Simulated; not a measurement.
# CaSi2 (P-3m1): phonon-mediated transition temperature, part 2 of 2

Wanted: λ, ω_log and Tc of CaSi2 (P-3m1). The cell shown first is a relaxed one, from steps not shown here.

DFT PBEsol, scalar-relativistic, plane waves, PAW.

So far, coupling constant λ: step 2 (resistivity: q 3×3×2, k 6×6×4, scattering 12×12×8) 0.231. Also log mean phonon energy ħω_log (meV): step 2 21.4.

## (3) Coupling and resistivity: q 3×3×2, k 9×9×6, scattering 12×12×8

The next rung changes the k mesh of the density and its response.

Input file input.yaml:

```yaml
crystal:
  lattice:
    - [3.8759938627, 0.0, 0.0]
    - [-1.9379969313, 3.35670915, 0.0]
    - [0.0, 0.0, 4.7926089895]
  atoms:
    - { symbol: Ca, position: [0.0, 0.0, 0.0] }
    - { symbol: Si, position: [0.3333333333, 0.6666666667, 0.4149587504] }
    - { symbol: Si, position: [0.6666666667, 0.3333333333, 0.5850412496] }
kpoints:
  mp_grid: { grid: [9, 9, 6] }
hamiltonian:
  xc: pbesol
scf:
  occupations: { method: methfessel_paxton, width: 0.2 }
output:
  eigenvalues: true
phonons:
  method: dfpt
  qmesh: [3, 3, 2]
  temperatures: { t_max: 1000, t_step: 50 }
  qpath:
    path:
      - [[0.0, 0.0, 0.0], [0.5, 0.0, 0.0], [0.33333333, 0.33333333, 0.0], [0.0, 0.0, 0.0], [0.0, 0.0, 0.5], [0.5, 0.0, 0.5], [0.33333333, 0.33333333, 0.5], [0.0, 0.0, 0.5]]
      - [[0.5, 0.0, 0.5], [0.5, 0.0, 0.0]]
      - [[0.33333333, 0.33333333, 0.5], [0.33333333, 0.33333333, 0.0]]
    npoints: 10
  electrical_resistivity:
    mesh: [12, 12, 8]
    temperatures: [20.0, 50.0, 77.0, 100.0, 150.0, 200.0, 300.0, 400.0, 600.0, 800.0]
  superconductivity: { mesh: [12, 12, 8] }
```

The mesh is denser.

Launch:

```
$ dft run input.yaml --threads 4 --pin off --max-ram 10240MiB --backend cpu --events-out ev --progress --plain --runs-dir out
```

Numbers of over 12 decimals in the logs are rounded to 6 here.

The program printed:

```text
[...]
Crystal: 3 atoms, lattice volume = 62.355 Å³
Basis set: ecut = 420 eV, 1241 PW (Γ), exchange–correlation on 54×54×72 points (8 copies of the dense FFT grid, shifted against one another)
Bands: 13, of which v1, the nominal top of the filled ones, is band 9 counted from 1 (8 counted from 0)
Symmetry: 12 space group operations
k-points: 62 of 486
[...]
SCF iter   1: F=—  HF=-3037.957411 eV  |F-HF|=—  |Δ(HF+E_count)|=         —  Δρ=4.94e-3  dr2=2.12e-2  ethr=1.77e-3  ⟨swp⟩=6.6  Hψ=5434  notcnv=0
[...]
SCF iter   9: F=-3037.951380 eV  HF=-3037.951380 eV  |F-HF|=9.09e-13  |Δ(HF+E_count)|=  4.09e-12  S|Δr|=    0.00e0  Δρ=4.73e-8  dr2=1.31e-12  ethr=1.00e-12  ⟨swp⟩=5.8  Hψ=3375  notcnv=0
SCF 1 converged in 9 iterations: F = -3037.951380 eV  dr2 = 1.31e-12
[...]
SCF iter   3: F=-3037.951380 eV  HF=-3037.951380 eV  |F-HF|=2.73e-12  |Δ(HF+E_count)|=  6.82e-12  S|Δr|=    0.00e0  Δρ=1.02e-7  dr2=4.35e-12  ethr=1.00e-12  ⟨swp⟩=2.6  Hψ=2083  notcnv=0
SCF 2 converged in 3 iterations: F = -3037.951380 eV  dr2 = 4.35e-12
[...]
NSCF: frozen V_eff on 62 k-points
[...]
SCF iter   1: F=—  HF=-3037.957411 eV  |F-HF|=—  |Δ(HF+E_count)|=         —  Δρ=4.94e-3  dr2=2.12e-2  ethr=1.77e-3  ⟨swp⟩=6.6  Hψ=5434  notcnv=0
[...]
SCF iter   9: F=-3037.951380 eV  HF=-3037.951380 eV  |F-HF|=9.09e-13  |Δ(HF+E_count)|=  2.27e-12  S|Δr|=    0.00e0  Δρ=4.74e-8  dr2=1.31e-12  ethr=1.00e-12  ⟨swp⟩=3.0  Hψ=1903  notcnv=0
SCF 3 converged in 9 iterations: F = -3037.951380 eV  dr2 = 1.31e-12
[...]
SCF converged after 9 iterations
[...]
Free energy (F): -3037.951380 eV
[...]
Internal energy: -3037.948105 eV  (E = F + TS)
E sigma→0 (E₀):  -3037.950561 eV
Entropy (-TS):   -0.003274 eV (-1.091 meV/atom)
Fermi energy:    8.256275 eV
[...]
--- Band table (eV; the first three rows and the last of 62) ---
  k-point 0: bands = [... 5 lower, 4.2816, 6.3105, 6.5622, 6.5622, 9.3981, 10.2603, 10.2603, 11.5616]
  k-point 1: bands = [... 5 lower, 3.5136, 6.6363, 6.6363, 7.2903, 9.4667, 9.7808, 9.7808, 11.4787]
  k-point 2: bands = [... 5 lower, 2.5711, 6.8068, 6.8068, 8.8738, 9.2268, 9.2268, 9.6276, 10.8744]
  k-point 61: bands = [... 5 lower, -0.0668, 3.3211, 5.6507, 5.6507, 9.0229, 11.4743, 11.4743, 12.5526]
[...]
ASR residual: 2.084e-5 → 0.000e0 eV/Å²; symmetrization residual: 2.390e-7 eV/Å²
  ASR residual per site (eV/Å²): 7.93e-6 2.08e-5 2.08e-5
  Γ frequencies (cm⁻¹): 0.00 0.00 0.00 187.73 187.73 220.95 286.63 435.82 435.82
--- Phonons (arbitrary-q DFPT): 6 irreducible q on the 3×3×2 mesh ---
[...]
interpolated dispersion: 93 rows × 9 modes
[...]
--- Electrical resistivity: potentials and phonons of a 3×3×2 supercell ---
[...]
at the Fermi level of each mesh (of a tensor a third of its trace):
[...]
12×12×8                     0.3204              3.6764    0.2455    0.2529          21.242
          6×6×4                     0.3378              2.9019    0.2325    0.2328          23.627
  resistivity on the deck's mesh, µΩ·cm:
[...]
20.00     2.2142e-2              no     2.0674e-2     2.0674e-2     2.5077e-2       7.0682e-2         2.9014e-2
     50.00     6.8697e-1              no     5.8386e-1     5.8386e-1     8.9317e-1        1.0572e0         7.1004e-1
     77.00      2.1371e0              no      1.7847e0      1.7847e0      2.8418e0        2.7418e0          2.1356e0
    100.00      3.8085e0              no      3.1296e0      3.1296e0      5.1664e0        4.5238e0          3.7657e0
    150.00      8.0964e0              no      6.4877e0      6.4877e0      1.1314e1        8.8728e0          7.9431e0
    200.00      1.2615e1              no      9.9969e0      9.9969e0      1.7852e1        1.3379e1          1.2355e1
    300.00      2.1423e1              no      1.6850e1      1.6850e1      3.0569e1        2.2232e1          2.0972e1
    400.00      2.9873e1              no      2.3433e1      2.3433e1      4.2753e1        3.0840e1          2.9248e1
    600.00      4.6277e1              no      3.6195e1      3.6195e1      6.6442e1        4.7783e1          4.5324e1
    800.00      6.2521e1              no      4.8792e1      4.8792e1      8.9981e1        6.4833e1          6.1254e1
[...]
vibrations of 18 cells: unjudged by the run; compare a larger repeat
[...]
--- Superconductivity: potentials and phonons of a 3×3×2 supercell ---
           mesh         λ    ħω_log (meV)  μ* declared at (meV)
        12×12×8    0.2455          21.242               29.039
          6×6×4    0.2325          23.627               30.442
  λ by the species' shares of the modes' patterns: Ca 0.0865, Si 0.1590
[...]
0.08      0.044         0.044    none_found    none_found    none_found    none_found     none_found
      0.10      0.010         0.010    none_found    none_found    none_found    none_found     none_found
      0.12      0.001         0.001    none_found    none_found    none_found    none_found     none_found
      0.13      0.000         0.000    none_found    none_found    none_found    none_found     none_found
      0.14      0.000         0.000    none_found    none_found    none_found    none_found     none_found
      0.16      0.000         0.000    none_found    none_found    none_found    none_found     none_found
      0.20      0.000         0.000    none_found    none_found    none_found    none_found     none_found
  none_found: no transition down to 0.1 K
[...]
vibrations of 18 cells: unjudged by the run; compare a larger repeat
[...]
```

Wall time 8.1 min (4 threads of Arm Neoverse V1, shared host); peak memory 3.5 GiB; 32 min of CPU time.

Numbers from this step:

* zero point energy: 0.1304 eV/cell
* highest frequency, solved or plainly interpolated: 440.6 cm⁻¹
* Debye temperature (second moment): 485 K
* resistivity at 300 K: 21.42 μΩ cm, mean of the axes
* coupling constant λ: 0.2455
* density of states at the Fermi level: 0.3204 states/eV a spin and cell
* log mean phonon energy ħω_log: 21.24 meV
* transport coupling constant λ_tr: 0.257, 0.257, 0.2449 (xx, yy, zz)
* Drude plasma energy: 4.007, 4.007, 2.905 eV (xx, yy, zz)
* resistivity times mean free path: 24.92, 24.92, 38.66 × 10⁻¹⁶ Ω m² (xx, yy, zz)
* second-moment phonon energy ħω₂: 29.04 meV

An empty cell: under 1 mK by a formula, or no transition down to the floor of the Eliashberg search. Transition temperatures:

| μ* | McMillan Tc (K) | Allen–Dynes Tc (K) |
| --- | --- | --- |
| 0.08 | 0.044 | 0.0444 |
| 0.1 | 0.00987 | 0.00995 |
| 0.12 | 0.00117 | 0.00117 |
| 0.13 | - | - |
| 0.14 | - | - |
| 0.16 | - | - |
| 0.2 | - | - |

The Eliashberg function α²F has structure finer than the step of the table below, so its rows give means over 2 meV, whole bins alone (the curve runs from 0.213 to 54.3 meV). Peaks (meV: height): α²F 26.2: 0.192, 36.8: 0.376, 51.7: 0.602; α²F tr 26.2: 0.168, 27.5: 0.190, 36.8: 0.407, 51.7: 0.557.

The Eliashberg function α²F by phonon energy; means over each step:

| phonon energy (meV) | α²F | α²F tr |
| --- | --- | --- |
| 2 | 1.4e-4 | 9.9e-5 |
| 4 | 0.00336 | 0.00285 |
| 6 | 0.0107 | 0.0112 |
| 8 | 0.0179 | 0.0229 |
| 10 | 0.0405 | 0.0457 |
| 12 | 0.0696 | 0.0770 |
| 14 | 0.0471 | 0.0464 |
| 16 | 0.0587 | 0.0560 |
| 18 | 0.0456 | 0.0471 |
| 20 | 0.0324 | 0.0393 |
| 22 | 0.0813 | 0.0955 |
| 24 | 0.0931 | 0.0949 |
| 26 | 0.145 | 0.131 |
| 28 | 0.124 | 0.131 |
| 30 | 0.0161 | 0.0144 |
| 32 | 0 | 0 |
| 34 | 0 | 0 |
| 36 | 0.0901 | 0.0808 |
| 38 | 0.125 | 0.139 |
| 40 | 0.0449 | 0.0451 |
| 42 | 0.0396 | 0.0362 |
| 44 | 0.0425 | 0.0339 |
| 46 | 0.0351 | 0.0291 |
| 48 | 0.0505 | 0.0518 |
| 50 | 0.0394 | 0.0493 |
| 52 | 0.248 | 0.247 |

The Eliashberg function α²F has structure finer than the step of the table below, so its rows give means over 2 meV, whole bins alone (the curve runs from 0.213 to 54.3 meV). Peaks (meV: height): α²F 26.2: 0.192, 36.8: 0.376, 51.7: 0.602; Ca 11.7: 0.0404, 16.4: 0.0465, 26.2: 0.0862, 27.5: 0.0747, 36.8: 0.0217; Si 26.2: 0.106, 36.8: 0.354, 51.7: 0.598.

The Eliashberg function α²F by phonon energy; means over each step:

| phonon energy (meV) | α²F | Ca | Si |
| --- | --- | --- | --- |
| 2 | 1.4e-4 | 4.9e-5 | 7.2e-5 |
| 4 | 0.00336 | 0.00147 | 0.00192 |
| 6 | 0.0107 | 0.00474 | 0.00600 |
| 8 | 0.0179 | 0.00821 | 0.00966 |
| 10 | 0.0405 | 0.0205 | 0.0200 |
| 12 | 0.0696 | 0.0370 | 0.0326 |
| 14 | 0.0471 | 0.0257 | 0.0213 |
| 16 | 0.0587 | 0.0367 | 0.0220 |
| 18 | 0.0456 | 0.0319 | 0.0137 |
| 20 | 0.0324 | 0.0169 | 0.0155 |
| 22 | 0.0813 | 0.0247 | 0.0566 |
| 24 | 0.0931 | 0.0330 | 0.0601 |
| 26 | 0.145 | 0.0635 | 0.0820 |
| 28 | 0.124 | 0.0544 | 0.0699 |
| 30 | 0.0161 | 0.00769 | 0.00838 |
| 32 | 0 | 0 | 0 |
| 34 | 0 | 0 | 0 |
| 36 | 0.0901 | 0.00435 | 0.0858 |
| 38 | 0.125 | 0.00649 | 0.119 |
| 40 | 0.0449 | 0.00134 | 0.0436 |
| 42 | 0.0396 | 9.3e-4 | 0.0387 |
| 44 | 0.0425 | 8.8e-4 | 0.0416 |
| 46 | 0.0351 | 5.9e-4 | 0.0345 |
| 48 | 0.0505 | 7.5e-4 | 0.0498 |
| 50 | 0.0394 | 4.3e-4 | 0.0390 |
| 52 | 0.248 | 0.00198 | 0.246 |

Against step 2 (now k-mesh 9×9×6), the coupling constant λ goes from 0.231 to 0.245 (+6 %), the free energy moves by -3.9 meV an atom and the resistivity at 300 K goes from 20.7 μΩ cm, mean of the axes to 21.4 μΩ cm, mean of the axes.

## (4) What came out

| Property | Result |
| --- | --- |
| meshes | q 3×3×2, k 9×9×6, scattering 12×12×8 |
| coupling constant λ | 0.245 |
| log mean phonon energy ħω_log | 21.2 meV |
| Allen–Dynes Tc at μ* = 0.1 | 0.00995 K |

In words: In the last run (PBEsol, q 3×3×2, k 9×9×6, scattering 12×12×8), with λ = 0.25 and ħω_log = 21.2 meV, Tc at μ* = 0.13 is under 1 mK by the formulas. In that run Allen and Dynes's formula gives no transition above 0.05 K at μ* = 0.10 or more. By the run's own test λ is not converged in the fine mesh: it moves by 5 % between the two finest. The run's transport test calls it not converged in the mesh; ρ(300 K) moves by 102 % in the component that moves most. Over the runs, λ takes the values 0.231 and 0.245, in the order shown. μ* is a typed number, phonons are harmonic, and spin fluctuations are left out; with λ this near or under μ*(1 + 0.62 λ), the formulas give Tc only to its order of magnitude, or none.

[Logs are printed without paths, hosts, clocks, repeated set-up lines and the standing remarks that a program may print on its own settings, such as how far it seeks lower states.]

[Hosts, paths, dates, database ids (printed as entryN), source tags and the programs' standing remarks are cut or masked in the printed files.]
